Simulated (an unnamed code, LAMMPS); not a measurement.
# Gap against volume in amorphous 28Y2O3-72Al2O3 (mol %) (90 atoms)

Density of this cell: 3.69 g/cm³. The cell holds 90 atoms: 10 Y, 26 Al and 54 O. Cell: a = 10.469 Å, b = 10.187 Å, c = 10.379 Å, α = 87.6°, β = 88.5°, γ = 89.4°. The starting structure: 90 atoms (10 Er, 26 Al, 54 O) placed at random at 4.86 g/cm³, melted at 5000 K for 10 ps at fixed volume with the Morse and Coulomb pair potential with partial charges (Pedone, Malavasi, Menziani, Cormack and Segre, J. Phys. Chem. B 110, 11780 (2006)). Quenched from 5000 K to 300 K at 20 K/ps and fixed volume, held 10 ps at zero pressure, then minimised at fixed cell. Then Er was replaced by Y and the cell scaled by 1.009 (the potential has no terms for the new elements, so the cell is a start for a DFT relaxation).

Calculated with the unnamed code: Kohn-Sham DFT, r2SCAN, PAW (set soft_2), plane waves; cutoff 500 eV, Γ point, fixed occupations. The relaxed cell was scaled evenly and the atoms were relaxed at each volume. The gap is that between the highest filled and the lowest empty Kohn-Sham level on the run's k-points.

```
volume (Å³/atom)  gap (eV)
          11.055               4.473
          11.546               4.484
          11.914               4.464
          12.283               4.419
          12.651                   ?
          13.020               4.212
```

**Question.** Fit a straight line in ln V to the rows given and interpolate to the withheld row.

**Working.**

A volume deformation potential makes the spacing linear in u = ln(V/V0), with V0 = 12.283 Å³ the relaxed volume; v is the spacing.

```
u = ln(V/V0)  v (eV)
   -0.105361  4.4729
  -0.0618755  4.4838
  -0.0304583  4.4644
           0  4.4194
   0.0582676  4.2118
```

With n = 5: mean u = -0.0278854, mean v = 4.41046, Σ(u − ū)² = 0.015364, Σ(u − ū)(v − v̄) = -0.024335. Slope b = -0.024335 / 0.015364 = -1.5839; intercept a = v̄ − b ū = 4.3663.

At the withheld volume u = 0.02956, and v = a + b u.

Prediction at 12.651: 4.319 eV. The run gave 4.329 eV, so the fit is low by 0.0094 eV (0.22 % of the value).

The rows follow a line only loosely (correlation 0.88 in size over all rows, under the 0.97 asked here), so the slope of -1.58 eV is a mean trend and no deformation potential. Among the rows given, the largest miss of the fit is at 13.020, by 0.062 eV (23 % of the range of the table).

Limits: The table spans 16 % in volume, wide for a linear law. Semilocal functionals tend to put gaps under measured ones. Only the Γ point is sampled. Atoms move by up to 1.6 Å in these relaxations, so the structure changes along the series. Defect or tail levels can set the spacing of a disordered cell.

Wall times in the study that this comes from, which may hold more runs than are used here (unnamed code, r2SCAN, Y5Al13O27, 90 atoms, k-mesh 1×1×1, cutoff 500 eV), all on 4 threads of Intel Xeon 6975P-C (Granite Rapids), shared host:

| run | runs | wall time |
| --- | --- | --- |
| SCF and DOS | 1 | 21 s |
| relaxation of atoms | 5 | 95 s to 4.8 min each |

[Logs are printed without paths, hosts, clocks, repeated set-up lines and the standing remarks that a program may print on its own settings, such as how far it seeks lower states.]

[Hosts, paths, dates, database ids (printed as entryN), source tags and the programs' standing remarks are cut or masked in the printed files.]
